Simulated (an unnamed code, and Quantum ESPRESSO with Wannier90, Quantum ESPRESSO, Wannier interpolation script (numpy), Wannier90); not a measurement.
## Do two codes agree on the Hall response of ZrTi?

The same cell of ZrTi goes through two programs. Which numbers are robust?

Method: PBE, plane waves, spinors with spin–orbit coupling; Wannier interpolation, in the unnamed code, and Quantum ESPRESSO with Wannier90.

## Step 1: The starting structure

The structure is tetragonal, space group P4/mmm (No. 123). Conventional cell: a = 3.112 Å, b = 3.112 Å, c = 4.198 Å, α = 90.00°, β = 90.00°, γ = 90.00°. Zr has 8 Ti at 3.04 Å and 4 Zr at 3.11 Å nearest. Nearest to Ti lie 8 Zr at 3.04 Å and 4 Ti at 3.11 Å. Farther neighbours are not listed.

The cell is taken from the Materials Project. The cell comes from a database of computed structures and need not be a phase that has been made.

## Step 2: SCF on spinors, the unnamed code

Without spin–orbit coupling the spin Hall conductivity of a non-magnetic crystal vanishes, so the run uses two-component states. It also sets the energy scale for the windows of the Wannier step. A path through the zone is solved too, as a test for the model.

File input.yaml:

```yaml
crystal:
  lattice:
    - [3.111935, 0.0, 0.0]
    - [0.0, 3.111935, 0.0]
    - [0.0, 0.0, 4.197765]
  atoms:
    - { symbol: Zr, position: [0.5, 0.5, 0.5] }
    - { symbol: Ti, position: [0.0, 0.0, 0.0] }
kpoints:
  mp_grid: { grid: [7, 7, 5] }
  band_path:
    path:
      - [0.0, 0.0, 0.0]
      - [0.0, 0.5, 0.0]
      - [0.5, 0.5, 0.0]
      - [0.0, 0.0, 0.0]
      - [0.0, 0.0, 0.5]
      - [0.0, 0.5, 0.5]
    npoints: 15
scf:
  occupations: { method: fermi_dirac, width: 0.05 }
  n_extra_bands: 30
  max_iter: 120
hamiltonian:
  xc: pbe
  pseudopotentials: { kind: nc_fr }
magnetization:
  noncollinear: true
  spin_orbit: true
basis:
  ecutwfc: 910.0
output:
  write_bands: true
  eigenvalues: true
checkpoint:
  write: ck
```

Started as:

```
$ dft run input.yaml --threads 2 --pin off --max-ram 6144MiB --backend cpu --events-out ev --progress --plain --runs-dir out
```

Numbers of over 12 decimals in the logs are rounded to 6 here.

Log:

```text
Warning: basis.ecutwfc = 910 eV is below the records' recommended 1142.878222 eV, and the density's cutoff is lower with it unless basis.ecutrho_ratio is high enough to keep the records' density cutoff: compare with a run at a higher cutoff
scf.n_extra_bands = 30 over 24 filled bands (N_el = 24.0): the run solves 54 bands
Engine: dft, aarch64-unknown-linux-gnu
Pseudopotentials: kind: nc_fr
[...]
k-point 0: bands = [... 20 lower, 11.6446, 11.6446, 14.3939, 14.3939, 14.4212, 14.4212, 14.8410, 14.8410, ... 26 higher]
  k-point 1: bands = [... 20 lower, 11.8697, 11.8697, 14.4207, 14.4207, 14.5803, 14.5803, 14.6138, 14.6138, ... 26 higher]
  k-point 2: bands = [... 20 lower, 12.4950, 12.4950, 13.5120, 13.5120, 14.8416, 14.8416, 15.0699, 15.0699, ... 26 higher]
  k-point 29: bands = [... 20 lower, 12.5782, 12.5782, 12.6590, 12.6590, 13.6842, 13.6842, 13.8616, 13.8616, ... 26 higher]
[key lines of the parts left out:]
SCF converged after 9 iterations
Magnetization: |M| = 0.0000 μB,  M = (+0.0000, +0.0000, +0.0000) μB
Free energy (F): -2992.249305 eV
Fermi energy:    13.682126 eV
```

Elapsed: 31 s, on 2 threads of Arm Neoverse V2, shared host; peak memory 0.69 GiB.

This step gave:

```yaml
fermi_energy: 13.68 eV
```

The run, held to time reversal, converged; its Fermi energy lies at 13.68 eV on this program's zero.

The cutoff lies under the one recommended for these potentials, to save time; total energies need not be converged at it.

## Step 3: Wannier functions

The dense sums are done on a tight-binding model made from this coarse mesh. The frozen window covers the Fermi energy, where the model has to be best; the outer window reaches high to give the trial orbitals states to project on.

Trial orbitals: Zr 5s, Zr 5p, Zr 4d, Ti 4s, Ti 4p and Ti 3d (36 spinor functions). The windows are counted from the Fermi energy of the run before: outer to 33.4 eV above it, frozen to 3.0 eV.

input.yaml, the sections that differ from step 2:

```yaml
kpoints:
  mp_grid: { grid: [7, 7, 5] }
checkpoint:
  read: ck
  post_process_only: true
output:
  wannier:
    kmesh: [5, 5, 3]
    projections:
      - { species: Zr, l: s, shell: 5 }
      - { species: Zr, l: p, shell: 5 }
      - { species: Zr, l: d, shell: 4 }
      - { species: Ti, l: s, shell: 4 }
      - { species: Ti, l: p, shell: 4 }
      - { species: Ti, l: d, shell: 3 }
    seedname: w
    disentanglement: { window: [7.78, 47.09], frozen_window: [7.78, 16.68] }
# crystal, scf, hamiltonian, magnetization, basis: as in step 2
```

Log:

```text
[...]
Zr: the file doesn't list 5p, so it is added from the neutral free atom
Ti: the file doesn't list 4p, so it is added from the neutral free atom
[...]
Crystal: 2 atoms, lattice volume = 40.652 Å³
Basis set: ecut = 910 eV, 2517 PW (Γ)
Bands: 54, of which v1, the nominal top of the filled ones, is band 24 counted from 1 (23 counted from 0)
Symmetry: 16 space group operations + 16 with time reversal
[...]
--- Band table (eV; the first three rows and the last of 30) ---
  k-point 0: bands = [... 20 lower, 11.6446, 11.6446, 14.3939, 14.3939, 14.4212, 14.4212, 14.8410, 14.8410, ... 26 higher]
  k-point 1: bands = [... 20 lower, 11.8697, 11.8697, 14.4207, 14.4207, 14.5803, 14.5803, 14.6138, 14.6138, ... 26 higher]
  k-point 2: bands = [... 20 lower, 12.4950, 12.4950, 13.5120, 13.5120, 14.8416, 14.8416, 15.0699, 15.0699, ... 26 higher]
  k-point 29: bands = [... 20 lower, 12.5782, 12.5782, 12.6590, 12.6590, 13.6842, 13.6842, 13.8616, 13.8616, ... 26 higher]
[key lines of the parts left out:]
Magnetization: |M| = 0.0000 μB,  M = (+0.0000, +0.0000, +0.0000) μB
Free energy (F): -2992.249305 eV
Fermi energy:    13.682126 eV
```

The job ended after 87 s (2 threads; peak memory 1.2 GiB).

The run warns that some states missed the solver's threshold; the test on the path below shows whether that reached the model.

The run wrote the overlaps, projections and energies for the next step.

## Step 4: Sums over the zone

Now the model is summed over the zone. Several meshes show the convergence; the finer ones use the symmetry of the state to skip equivalent points.

A script picks the subspace from the projections, lowers the spread by a short descent, and takes spin and orbital operators from the orthonormalised projections. Pairs of states closer than 0.02 eV are damped in the spin and orbital sums (the key broadening serves the optics alone). Meshes are rounded to multiples of the Wannier mesh, and the results are averaged over the point group, which imposes its zeros and equalities. The tops of the windows are set anew from the energies on the Wannier mesh. The key l_leaves_out drops the listed p shells from the orbital operator. 

File berry.in:

```
seed = w
model = projections
fermi_energy = 13.68213
temperature = 100
threads = 2
electrons = 8
meshes = 25 25 15  50 50 30  70 70 42
reduce_mesh = true
outer_window = 7.78 46.75
frozen_window = 7.78 16.68
subspace_iterations = 15
spread_steps = 150
start = atomic
l_leaves_out = 2 5  # p shells of the metals
broadening = 0.2
bands_file = bands.tsv
path = 0 0 0  0 0.5 0  0.5 0.5 0  0 0 0  0 0 0.5  0 0.5 0.5
check_window = 1.5
```

Started as:

```
$ python berry.py berry.in
```

Log:

```text
Wannier interpolation of Berry-phase quantities

 bands 88, functions 36, k-points 75 (5 5 3), neighbours 6
 states in the outer window: 62 to 68; frozen: 12 to 18
 subspace: Omega_I = 37.1411 A^2 after 15 iterations; least singular value of the projections 5.45e-02; spread descent 150 steps; share on the trial orbitals 0.9884
 total spread 46.9497 A^2
   n      centre (A)                     spread (A^2)
   1    0.9309    0.9384    2.0990     1.6040
   2    2.1748    2.1732    2.0990     1.5999
   3    1.5549    1.5542    3.0271     1.4761
   4    1.5628    1.5583    1.1717     1.4753
   5    2.1867    0.9493    2.0990     1.6012
   6    0.9344    2.1720    2.0988     1.6031
[...]
sums are averaged over 32 operations of the point group (16 with time reversal)
 Fermi level of the model for 8 electrons at 100 K: 13.6976 eV (+15 meV from the typed one)

 bands on the path within 1.5 eV of the Fermi level: miss against the run's own, r.m.s. 27.3 meV, largest 145 meV (1176 levels)
 model ready after 22 s

 anomalous Hall conductivity at the Fermi level (S/cm)
   mesh            T = 0: yz          zx          xy    |  T: yz          zx          xy       seconds   points summed
   25   25   15          0.0         0.0         0.0  |         0.0         0.0         0.0      12.0      9375
   50   50   30          0.0         0.0         0.0  |         0.0         0.0         0.0      12.4      9450
   70   70   42          0.0         0.0         0.0  |         0.0         0.0         0.0      28.8     21600
 mesh 25 25 15: spin Hall z:xy x:yz y:zx     -84.8     125.3     121.0; orbital    3334.7    3427.4    3305.3; Nernst   0.000   0.000   0.000
 mesh 50 50 30: spin Hall z:xy x:yz y:zx     -19.5     128.4     119.8; orbital    3352.8    3414.4    3331.8; Nernst   0.000   0.000   0.000
 mesh 70 70 42: spin Hall z:xy x:yz y:zx     -38.5     126.1     119.7; orbital    3340.8    3543.5    3319.6; Nernst   0.000   0.000   0.000
 largest part removed by the averaging on the shifted mesh 25 25 15 (noise of model and mesh): ahc 12, shc 46, ohc 340

 at the Fermi level, T = 100 K: states below 7.998, density of states 3.643 /eV a cell
[...]
plasma energies xx yy zz (eV):    5.841    5.841    5.481
[...]
spin Hall conductivity ((hbar/e) S/cm); rows current, columns field
   x         0.0        0.0        0.0
             0.0        0.0      126.1
             0.0     -119.7        0.0
   y         0.0        0.0     -126.1
             0.0        0.0        0.0
           119.7        0.0        0.0
   z         0.0      -38.5        0.0
            38.5        0.0        0.0
             0.0        0.0        0.0
 orbital (atom-centred) Hall conductivity ((hbar/e) S/cm); rows current, columns field
   x         0.0        0.0        0.0
             0.0        0.0     3543.5
             0.0    -3319.6        0.0
   y         0.0        0.0    -3543.5
             0.0        0.0        0.0
          3319.6        0.0        0.0
   z         0.0     3340.8        0.0
         -3340.8        0.0        0.0
             0.0        0.0        0.0
[...]
done after 76 s
```

Wall time 76 s (2 threads); peak memory 0.45 GiB.

The model follows the run's bands within 1.5 eV of the Fermi energy to 27 meV r.m.s. and 145 meV at worst, inside the 50 and 400 meV that were set as limits.

On the meshes from coarse to fine the spin Hall component z:xy at 100 K reads -85, -20 and -38 (hbar/e) S/cm. The last step changes it by about 49 %, so the sum is not converged.

T = 100 K, mesh [70, 70, 42]. The spin Hall conductivity by shift of the Fermi energy, zero at the neutral filling; values in (hbar/e) S/cm:

```tsv
shift of the Fermi energy (eV)	z:xy	x:yz	y:zx
-1.50	80.3	-51.7	-29.8
-1.40	99.8	12.8	45.7
-1.30	254	108	170
-1.20	895	274	328
-1.10	122	71.3	95
-1.00	43.1	63.7	78.2
-0.90	30.8	83	100
-0.80	40.9	122	144
-0.65	69.1	212	219
-0.55	-2.3	-220	-195
-0.45	-134	59.9	85.3
-0.35	-50	169	190
-0.25	43.5	88.5	99.6
-0.15	18.1	111	106
-0.05	-33.3	151	146
0.00	-38.5	126	120
0.05	-30	82.6	70.9
0.15	-14.8	63.5	42.6
0.25	-2.3	112	35.9
0.35	59.4	21.5	-27.8
0.45	-20.9	-54.2	-83.6
0.55	-147	-209	-229
0.65	-343	-238	-233
0.80	-378	-232	-248
0.90	-397	-361	-401
1.00	-551	-253	-293
1.10	-534	-310	-343
1.20	-517	-339	-335
1.30	-174	-390	-420
1.40	-29.6	-308	-324
1.50	-169	-192	-194
```

## Step 5: The state with spin–orbit coupling, Quantum ESPRESSO

The second program starts from the same cell.

File scf.in:

```
&control
  calculation = 'scf', prefix = 'w', outdir = './tmp', pseudo_dir = './pseudo'
/
&system
  ibrav = 0, nat = 2, ntyp = 2
  ecutwfc = 57
  occupations = 'smearing', smearing = 'fd', degauss = 0.003675
  nbnd = 55
  noncolin = .true., lspinorb = .true.
/
&electrons
  conv_thr = 1e-09, mixing_beta = 0.4, mixing_mode = 'plain', electron_maxstep = 100
/
CELL_PARAMETERS angstrom
 3.11193500 0.00000000 0.00000000
 0.00000000 3.11193500 0.00000000
 0.00000000 0.00000000 4.19776500
ATOMIC_SPECIES
 Zr 1.0 Zr.upf
 Ti 1.0 Ti.upf
ATOMIC_POSITIONS crystal
 Zr 0.50000000 0.50000000 0.50000000
 Ti 0.00000000 0.00000000 0.00000000
K_POINTS automatic
 9 9 6 0 0 0
```

Started as:

```
$ OMP_NUM_THREADS=1 mpirun -n 2 pw.x -nk 2 -in scf.in > scf.out
```

Log:

```text
[excerpt: banner, timings and solver notes left out]
Program PWSCF v.7.5 starts
     bravais-lattice index     =            0
     lattice parameter (alat)  =       5.8807  a.u.
     unit-cell volume          =     274.3316 (a.u.)^3
     number of atoms/cell      =            2
     number of atomic types    =            2
     number of electrons       =        24.00
     number of Kohn-Sham states=           55
[...]
Called by electrons:
     Called by c_bands:
     Called by *egterg:
     Called by h_psi:
     General routines
     Parallel routines
=------------------------------------------------------------------------------=
   JOB DONE.
=------------------------------------------------------------------------------=
=------------------------------------------------------------------------------=
   JOB DONE.
=------------------------------------------------------------------------------=
[key lines of the parts left out:]
!    total energy              =    -219.91345590 Ry
the Fermi energy is    13.7081 ev
convergence has been achieved in   9 iterations
```

Read from the output:

```yaml
fermi_energy: 13.71 eV
```

The run, held to time reversal, converged; its Fermi energy lies at 13.71 eV on this program's zero.

## Step 6: Non-self-consistent run

This interface needs every point of a uniform mesh, without symmetry, and many empty states for the outer window.

File nscf.in:

```
&control
  calculation = 'nscf', prefix = 'w', outdir = './tmp', pseudo_dir = './pseudo', verbosity = 'low'
/
&system
  ibrav = 0, nat = 2, ntyp = 2
  ecutwfc = 57
  occupations = 'smearing', smearing = 'fd', degauss = 0.003675
  nbnd = 90
  noncolin = .true., lspinorb = .true.
  nosym = .true., noinv = .true.
/
&electrons
  conv_thr = 1e-09, mixing_beta = 0.4, mixing_mode = 'plain', electron_maxstep = 100, diago_full_acc = .true.
/
CELL_PARAMETERS angstrom
 3.11193500 0.00000000 0.00000000
 0.00000000 3.11193500 0.00000000
 0.00000000 0.00000000 4.19776500
ATOMIC_SPECIES
 Zr 1.0 Zr.upf
 Ti 1.0 Ti.upf
ATOMIC_POSITIONS crystal
 Zr 0.50000000 0.50000000 0.50000000
 Ti 0.00000000 0.00000000 0.00000000
K_POINTS crystal
75
 0.0000000000 0.0000000000 0.0000000000 0.01333333
 0.0000000000 0.0000000000 0.3333333333 0.01333333
 0.0000000000 0.0000000000 0.6666666667 0.01333333
 ... (the rest of the uniform mesh)
```

Started as:

```
$ OMP_NUM_THREADS=1 mpirun -n 2 pw.x -nk 2 -in nscf.in > nscf.out
```

Log:

```text
[excerpt: banner, timings and solver notes left out]
[banner, memory and clock lines left out]
     bravais-lattice index     =            0
     lattice parameter (alat)  =       5.8807  a.u.
     unit-cell volume          =     274.3316 (a.u.)^3
     number of atoms/cell      =            2
     number of atomic types    =            2
     number of electrons       =        24.00
     number of Kohn-Sham states=           90
     kinetic-energy cutoff     =      57.0000  Ry
     charge density cutoff     =     228.0000  Ry
[...]
33.0444  33.0444  34.9799  34.9799  37.3912  37.3912  37.9260  37.9260
    38.1557  38.1557  38.9997  38.9997  39.3179  39.3179  41.2458  41.2458
    41.8431  41.8431  44.7956  44.7956  45.1430  45.1430  46.0525  46.0525
    46.1465  46.1465  48.5926  48.5926  49.3303  49.3303  50.5709  50.5709
    51.2535  51.2535
     the Fermi energy is    13.7032 ev
     (compare with:    13.7081 eV, computed in scf)
     XML data file, pseudopotentials, collected wavefunctions
```

## Step 7: Overlaps, projections and spin matrices

Overlaps between neighbouring points give spreads and the position operator; the spin matrices serve the spin current.

File pw2wan.in:

```
&inputpp
  outdir = './tmp', prefix = 'w', seedname = 'w'
  write_mmn = .true., write_amn = .true., write_spn = .true., spn_formatted = .true.
/
```

Started as:

```
$ OMP_NUM_THREADS=1 mpirun -n 2 pw2wannier90.x -in pw2wan.in > pw2wannier90.out
```

Log:

```text
[excerpt: banner, timings and solver notes left out]
[banner, memory and clock lines left out]
     Reading nscf_save data
     ./tmp/w.save/
     IMPORTANT: XC functional enforced from input :
     Exchange-correlation= PBE
                           (   1   4   3   4   0   0   0)
     Any further DFT definition will be discarded
     Please, verify this is what you really want
     Reading collected, re-writing distributed wavefunctions
      Spin CASE ( non-collinear )
  Wannier mode is: standalone
  -----------------
  *** Reading nnkp
  -----------------
[...]
0.500000    0.500000    0.674462  1  1  1    1.000000
[... cut ...]
  *** Compute  A projections
  Number of local k points =       75
  AMN calculated
  ---------------
  *** Compute  M
  ---------------
  Number of local k points =       75
  MMN calculated
  ------------------
  *** Compute  Spin
  ------------------
  Number of local k points =       75
  SPIN calculated
  *** Orbital terms are not computed
  *** SHC terms are not computed
  ----------------
  *** Write bands
  ----------------
  *** Plot info is not printed
  *** Parity info is not printed
  ------------
  *** Stop pp
  ------------
     Internal routines:
     Internal routines:
```

## Step 8: Subspace and localisation

Wannier90 first disentangles the subspace, then fixes the gauge.

File w.win:

```
num_wann = 36
num_bands = 74
exclude_bands = 1-16
dis_win_max = 48.58
dis_froz_max = 16.71
dis_num_iter = 200
dis_conv_tol = 1e-7
dis_mix_ratio = 0.8
num_iter = 200
conv_tol = 1e-6
conv_window = 4
num_print_cycles = 50
guiding_centres = true
spinors = true
spn_formatted = true
write_u_matrices = true
begin projections
f=0.500000,0.500000,0.500000:s;p;d
f=0.000000,0.000000,0.000000:s;p;d
end projections
begin unit_cell_cart
ang
 3.11193500 0.00000000 0.00000000
 0.00000000 3.11193500 0.00000000
 0.00000000 0.00000000 4.19776500
end unit_cell_cart
begin atoms_frac
Zr 0.50000000 0.50000000 0.50000000
Ti 0.00000000 0.00000000 0.00000000
end atoms_frac
mp_grid = 5 5 3
begin kpoints
 0.0000000000 0.0000000000 0.0000000000
 0.0000000000 0.0000000000 0.3333333333
 0.0000000000 0.0000000000 0.6666666667
 ... (the rest of the uniform mesh)
end kpoints
```

Started as:

```
$ OMP_NUM_THREADS=1 mpirun -n 2 wannier90.x w > wannier90.out
```

Log:

```text
[excerpt: banners, tables of k-points and intermediate centres left out]
                                    SYSTEM
                                    ------
                              Lattice Vectors (Ang)
                    a_1     3.111935   0.000000   0.000000
                    a_2     0.000000   3.111935   0.000000
                    a_3     0.000000   0.000000   4.197765
                   Unit Cell Volume:      40.65174  (Ang^3)
                        Reciprocal-Space Vectors (Ang^-1)
                    b_1     2.019061   0.000000   0.000000
[...]
 All done: wannier90 exiting
```

Read from the output:

```yaml
gauge_invariant_spread: 36.07 Å²
diagonal_spread: 0.007587 Å²
off_diagonal_spread: 7.939 Å²
total_spread: 44.02 Å²
```

Interpolated by postw90 (geninterp) along a path through the zone, the model misses the run's bands near the Fermi energy by 20 meV r.m.s. (93 meV at most).

(Continued in part 2 of 2.)

[Logs and program files are shortened in this print: banners, set-up blocks, solver, clock and traceback lines can be left out without a mark of their own.]

[Logs are printed without paths, hosts, clocks, repeated set-up lines and the standing remarks that a program may print on its own settings, such as how far it seeks lower states.]

[Hosts, paths, dates, database ids (printed as entryN), source tags and the programs' standing remarks are cut or masked in the printed files.]

[Where a cell is said to come from a database of computed structures, the database is the Materials Project.]

[Lattice constants of own cells that a recipe calls measured were typed without a cited source.]
